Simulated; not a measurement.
## Sr2CeO4 (Pbam):P_O, thermodynamic levels from a 84-atom cell

Aim: at which Fermi levels does P_O in Sr2CeO4 (Pbam) change its charge? The model is a cell of 84 host atoms with 1 O taken out and 1 P put in.

Main program and level: unnamed code; place-levels on PBEsol+U runs: charge-transition levels and formation energies with image-charge correction and potential alignment at the atomic sites; PAW set soft_1.

In doubt: a part-filled 4f shell, where there is one, can sit in one of many states (in some of the runs), so energies may not be the lowest and differences between runs may mislead; derivatives with an open 4f shell can jump between states (in some of the runs), which bears on forces and vibrations.

### 1. The structure

The cell holds 84 atoms: 24 Sr, 12 Ce, 47 O and 1 P. Its edges and angles: a = 11.962 Å, b = 11.962 Å, c = 10.769 Å, α = 90.0°, β = 90.0°, γ = 61.0°. It derives from Sr2CeO4 (space group Pbam). Nearest the centre at fractional (0.593, 0.365, 0.500): P48 at 0.00 Å, Ce68 at 2.31 Å, Ce40 at 2.31 Å, Sr32 at 2.47 Å, Sr30 at 2.61 Å, O45 at 2.91 Å, Sr35 at 3.05 Å, O84 at 3.08 Å.

As a file:

```xyz
84
Lattice="6.0726 10.3059 0.0000 -6.0726 10.3059 0.0000 0.0000 0.0000 10.7687" Properties=species:S:1:pos:R:3 pbc="T T T"
Sr   -3.4172   12.1492    1.7948
Sr    2.6554   12.1492    1.7948
Sr   -2.6554    8.4627    1.7948
Sr    3.4172    8.4627    1.7948
Sr   -0.3809    3.3097    1.7948
Sr   -0.3809   13.6157    1.7948
Sr    0.3809    6.9962    1.7948
Sr    0.3809   17.3022    1.7948
Ce   -3.0363    5.1530    0.0000
Ce    3.0363    5.1530    0.0000
Ce    0.0000    0.0000    0.0000
Ce    0.0000   10.3059    0.0000
O     1.6495    4.7188    1.7948
O     1.6495   15.0247    1.7948
O    -1.6495    5.5872    1.7948
O    -1.6495   15.8931    1.7948
O    -1.3867   10.7402    1.7948
O     4.6858   10.7402    1.7948
O    -4.6858    9.8717    1.7948
O     1.3867    9.8717    1.7948
O    -2.1606   13.4490    0.0000
O     3.9119   13.4490    0.0000
O    -3.9119    7.1628    0.0000
O     2.1606    7.1628    0.0000
O    -0.8756    8.2961    0.0000
O    -0.8756   18.6020    0.0000
O     0.8756    2.0099    0.0000
O     0.8756   12.3158    0.0000
Sr   -3.4172   12.1492    5.3843
Sr    2.6554   12.1492    5.3843
Sr   -2.6554    8.4627    5.3843
Sr    3.4172    8.4627    5.3843
Sr   -0.3809    3.3097    5.3843
Sr   -0.3809   13.6157    5.3843
Sr    0.3809    6.9962    5.3843
Sr    0.3809   17.3022    5.3843
Ce   -3.0363    5.1530    3.5896
Ce    3.0363    5.1530    3.5896
Ce    0.0000    0.0000    3.5896
Ce    0.0000   10.3059    3.5896
O     1.6495    4.7188    5.3843
O     1.6495   15.0247    5.3843
O    -1.6495    5.5872    5.3843
O    -1.6495   15.8931    5.3843
O    -1.3867   10.7402    5.3843
O     4.6858   10.7402    5.3843
O    -4.6858    9.8717    5.3843
P     1.3867    9.8717    5.3843
O    -2.1606   13.4490    3.5896
O     3.9119   13.4490    3.5896
O    -3.9119    7.1628    3.5896
O     2.1606    7.1628    3.5896
O    -0.8756    8.2961    3.5896
O    -0.8756   18.6020    3.5896
O     0.8756    2.0099    3.5896
O     0.8756   12.3158    3.5896
Sr   -3.4172   12.1492    8.9739
Sr    2.6554   12.1492    8.9739
Sr   -2.6554    8.4627    8.9739
Sr    3.4172    8.4627    8.9739
Sr   -0.3809    3.3097    8.9739
Sr   -0.3809   13.6157    8.9739
Sr    0.3809    6.9962    8.9739
Sr    0.3809   17.3022    8.9739
Ce   -3.0363    5.1530    7.1791
Ce    3.0363    5.1530    7.1791
Ce    0.0000    0.0000    7.1791
Ce    0.0000   10.3059    7.1791
O     1.6495    4.7188    8.9739
O     1.6495   15.0247    8.9739
O    -1.6495    5.5872    8.9739
O    -1.6495   15.8931    8.9739
O    -1.3867   10.7402    8.9739
O     4.6858   10.7402    8.9739
O    -4.6858    9.8717    8.9739
O     1.3867    9.8717    8.9739
O    -2.1606   13.4490    7.1791
O     3.9119   13.4490    7.1791
O    -3.9119    7.1628    7.1791
O     2.1606    7.1628    7.1791
O    -0.8756    8.2961    7.1791
O    -0.8756   18.6020    7.1791
O     0.8756    2.0099    7.1791
O     0.8756   12.3158    7.1791
```

The host's dielectric constants go in as inputs: (4.10, 4.32, 4.46) for the electrons alone, (13.22, 16.58, 16.61) with the ions, from a response run on this crystal (DFPT, PBEsol+U) at that run's own cell.

The cell's shortest repeat is 10.8 Å.

### 2. The runs of each charge state

A transition level is the Fermi level at which two charge states cost the same, so each charge needs its own total energy, at its own relaxed structure.

Each atom starts 0.05 Å or so off its site in a random direction: a symmetric start keeps its symmetry, and would miss off-centre moves and Jahn–Teller distortions. Forces are taken at the zone centre alone. The cell holds 1 electron more than the neutral one, with a uniform background that keeps it neutral on the whole.

One state's input; the others differ in charge, spin, start and seed, and in occupations where the table says so.

File qm1.relax/input.yaml:

```yaml
crystal:
  lattice:
    - [6.07255357, 10.30594626, 0.0]
    - [-6.07255357, 10.30594626, 0.0]
    - [0.0, 0.0, 3.58955518]
  atoms:
    - { symbol: Sr, position: [0.308063, 0.87079, 0.5] }
    - { symbol: Sr, position: [0.808063, 0.37079, 0.5] }
    - { symbol: Sr, position: [0.191937, 0.62921, 0.5] }
    - { symbol: Sr, position: [0.691937, 0.12921, 0.5] }
    - { symbol: Sr, position: [0.12921, 0.191937, 0.5] }
    - { symbol: Sr, position: [0.62921, 0.691937, 0.5] }
    - { symbol: Sr, position: [0.37079, 0.308063, 0.5] }
    - { symbol: Sr, position: [0.87079, 0.808063, 0.5] }
    - { symbol: Ce, position: [0.0, 0.5, 0.0] }
    - { symbol: Ce, position: [0.5, 0.0, 0.0] }
    - { symbol: Ce, position: [0.0, 0.0, 0.0] }
    - { symbol: Ce, position: [0.5, 0.5, 0.0] }
    - { symbol: O, position: [0.364753, 0.093115, 0.5] }
    - { symbol: O, position: [0.864753, 0.593115, 0.5] }
    - { symbol: O, position: [0.135247, 0.406885, 0.5] }
    - { symbol: O, position: [0.635247, 0.906885, 0.5] }
    - { symbol: O, position: [0.406885, 0.635247, 0.5] }
    - { symbol: O, position: [0.906885, 0.135247, 0.5] }
    - { symbol: O, position: [0.093115, 0.864753, 0.5] }
    - { symbol: O, position: [0.593115, 0.364753, 0.5] }
    - { symbol: O, position: [0.474589, 0.830391, 0.0] }
    - { symbol: O, position: [0.974589, 0.330391, 0.0] }
    - { symbol: O, position: [0.025411, 0.669609, 0.0] }
    - { symbol: O, position: [0.525411, 0.169609, 0.0] }
    - { symbol: O, position: [0.330391, 0.474589, 0.0] }
    - { symbol: O, position: [0.830391, 0.974589, 0.0] }
    - { symbol: O, position: [0.169609, 0.025411, 0.0] }
    - { symbol: O, position: [0.669609, 0.525411, 0.0] }
  supercell: [1, 1, 3]
  defects: [{ substitution: { at: 47, symbol: P } }]
total_charge: -1
basis:
  ecutwfc: 420
  xc_grid: 2
hamiltonian:
  xc: pbesol
  hubbard:
    sites: [{ species: Ce, l: f, u_eff: 5.0 }]
    projectors: ortho-atomic
  pseudopotentials: { kind: paw, paw: { folder: soft_1 }, xc_functional: pbe }
kpoints:
  mp_grid: { grid: [1, 1, 1] }
scf:
  occupations: { method: fixed }
  max_iter: 80
output:
  forces: true
  charged_corrections:
    epsilon: [4.1, 4.32, 4.46]
    static_epsilon: [13.22, 16.58, 16.61]
    defect_position: [0.593115, 0.364753, 0.5]
relax:
  f_tol: 0.02
  max_steps: 60
  random_displacement: { amplitude: 0.05, seed: 4217 }
checkpoint:
  write: "../qm1.relax.run"
  compress: false
  write_wavefunctions: true
  write_every: 100000
```

Launch:

```sh
$ dft run input.yaml --threads 4 --pin off --max-ram 17899MiB --backend cpu --events-out ev --progress --plain --runs-dir out
```

The energy is taken again at one point at (¼, ¼, ¼), on the same structure.

The run of this state that the levels use, under PBEsol+U (5 eV):

File qm1.semi/input.yaml:

```yaml
crystal:
  checkpoint: "../qm1.relax.run"
  host: checkpoint
total_charge: -1
basis:
  ecutwfc: 420
  xc_grid: 2
hamiltonian:
  xc: pbesol
  hubbard:
    sites: [{ species: Ce, l: f, u_eff: 5.0 }]
    projectors: ortho-atomic
  pseudopotentials: { kind: paw, paw: { folder: soft_1 }, xc_functional: pbe }
kpoints:
  mp_grid: { grid: [1, 1, 1], shift: [0.25, 0.25, 0.25] }
scf:
  occupations: { method: fixed }
  max_iter: 80
output:
  forces: true
  charged_corrections:
    epsilon: [4.1, 4.32, 4.46]
    static_epsilon: [13.22, 16.58, 16.61]
    defect_position: [0.593115, 0.364753, 0.5]
  eigenvalues: true
  eigenstates: { localisation: true }
  populations: true
checkpoint:
  read: "../qm1.relax.run"
  write: "../qm1.semi.run"
  compress: false
  write_wavefunctions: false
  write_every: 100000
```

Relaxations under PBEsol+U (5 eV) (U: Ce f 5.0 eV) at the zone centre alone; times on 4 threads of Arm Neoverse V1, shared host:

```tsv
charge	moment (μB)	occupations	outcome	steps	largest displacement against the far atoms (Å)	time
−1	0	fixed	converged	8	0.52	2.7 min
0	1	fixed	converged	13	0.55	11 min
```

Single points under PBEsol+U (5 eV) (U: Ce f 5.0 eV) at one point at (¼, ¼, ¼); times on 4 threads of Arm Neoverse V1, shared host:

```tsv
charge	moment (μB)	occupations	outcome	time
−1	0	fixed	converged	74 s
0	1	fixed	converged	2.8 min
```

Distances (Å) from P48 to the nearest atoms after relaxation with PBEsol+U (5 eV):

```tsv
charge	moment (μB)	1.	2.	3.	4.	5.	6.
−1	0	Ce 2.66	Ce 2.66	Sr 2.68	Sr 2.78	Sr 3.00	O 3.24
0	1	Sr 2.69	Ce 2.70	Ce 2.77	Sr 2.81	Sr 3.03	O 3.11
```

### 3. Placing the levels, PBEsol+U (5 eV)

A charged cell interacts with its images and the background, and its potential has another zero than the host's. place-levels removes the first by a point-charge model, screened by the static dielectric constant since the ions have relaxed around the charge, and the second by comparing potentials at atoms far from the defect.

The host is a run of the defect-free crystal in the same cutoffs, grids and k-points, so that basis and sampling errors cancel in part in the differences. The host is run in a cell of 28 atoms on a matching mesh. Its band edges are searched through the zone by a band path, so the gap is smaller than, or equal to, that on the mesh.

File levels.semi.yaml:

```yaml
host:
  run: host.semi.run
states: [qm1.semi.run, q0_M1.semi.run]
geometry_from:
  qm1.semi.run: qm1.relax.run
  q0_M1.semi.run: q0_M1.relax.run
  host.semi.run: host.relax.run
```

Launch:

```sh
$ dft place-levels levels.semi.yaml -- --threads 4 --pin off --max-ram 17899MiB
```

Numbers of over 12 decimals in the logs are rounded to 6 here.

Output:

```text
(0/-1) 1.336 eV above the valence edge, 1.445 eV under the conduction edge
  edges by pbesol, gap 2.782 eV; the host is sampled to repeats of 12.15 Å
  the defect's cells are sampled to repeats of 12.15 Å, like sampling
  charge 0: +0.000 eV for its dipole among its images, +0.000 omitted
  charge -1: -188836.1145 eV with its correction of +0.018 eV, at epsilon [13.22, 16.58, 16.61], aligned at sites: +0.1031 eV, mean over 41 atomic sites at or beyond 5.38 Å from the host's site at [0.5928, 0.3649, 0.5000] by the defect at [0.5931, 0.3648, [...]
  of states[1] (q0_M1.semi.run): its displacements don't fall off away from the defect: farther atoms stand 0.032 Å off the host's places. [...]
  of states[0] (qm1.semi.run): how wide its charge is, is not read beside other atoms or cores, and a band state would take no correction. [...]
```

The job ended after 0.25 s (4 threads of Arm Neoverse V1, shared host).

Levels between the charges placed, in eV above the valence top:

```tsv
	gap (eV)	(0/−1)
PBEsol+U (5 eV)	2.78	1.34
```

Corrections by state:

```tsv
charge	moment (μB)	image terms and alignment (eV)	band filling (eV)	ε used	over the lowest of its charge, as the program ranks them, band filling apart (eV)
0	1.0	0.000	-	-	0.000
−1	0.0	0.018	-	principal values (13.22, 16.58, 16.61)	0.000
```

From the program's caveats on the states, each cut to its opening words:

- charge 0 (1 μB): its displacements don't fall off away from the defect: farther atoms stand 0.032 Å off the host's places
- charge −1: how wide its charge is, is not read beside other atoms or cores, and a band state would take no correction
- charge −1: its displacements don't fall off away from the defect: farther atoms stand 0.03 Å off the host's places

### 4. Results

| Quantity | Value |
| --- | --- |
| gap of the host | 2.78 eV (PBEsol+U (5 eV)) |
| level (0/minus 1) | 1.34 eV above the valence top |
| lowest of the charges placed, just above the valence top (0.02 eV) | 0 |
| lowest of the charges placed, just below the conduction bottom (0.02 eV) | −1 |

**Reading.** Of the charges placed (−1 and 0), the lowest changes at 1.34 eV (0/−1) above the valence top, in a gap of 2.78 eV. Charges above 0 and below −1 were not placed, so these runs say nothing of levels that involve them. States placed: 0 at 1 μB; −1 at 0 μB. Other spin states or structures, where not listed, weren't placed. Keep in mind: one k-point off the zone centre stands for the whole zone; gap and trapping depend on the U chosen (Ce f 5.0 eV); spin–orbit coupling, which can matter with heavy atoms, is left out.

[Logs are printed without paths, hosts, clocks, repeated set-up lines and the standing remarks that a program may print on its own settings, such as how far it seeks lower states.]

[Hosts, paths, dates, database ids (printed as entryN), source tags and the programs' standing remarks are cut or masked in the printed files.]

[Where a table of states has a column of steps, it counts the stored structures, which are thinned; the runs took as many ionic steps or more.]

[A defect's name tells the site on which it was built; relaxed atoms can leave that site.]

[For some hosts the program warned that the k-mesh of the response run may be too coarse for force constants and the static dielectric constant; such warnings are not shown here.]
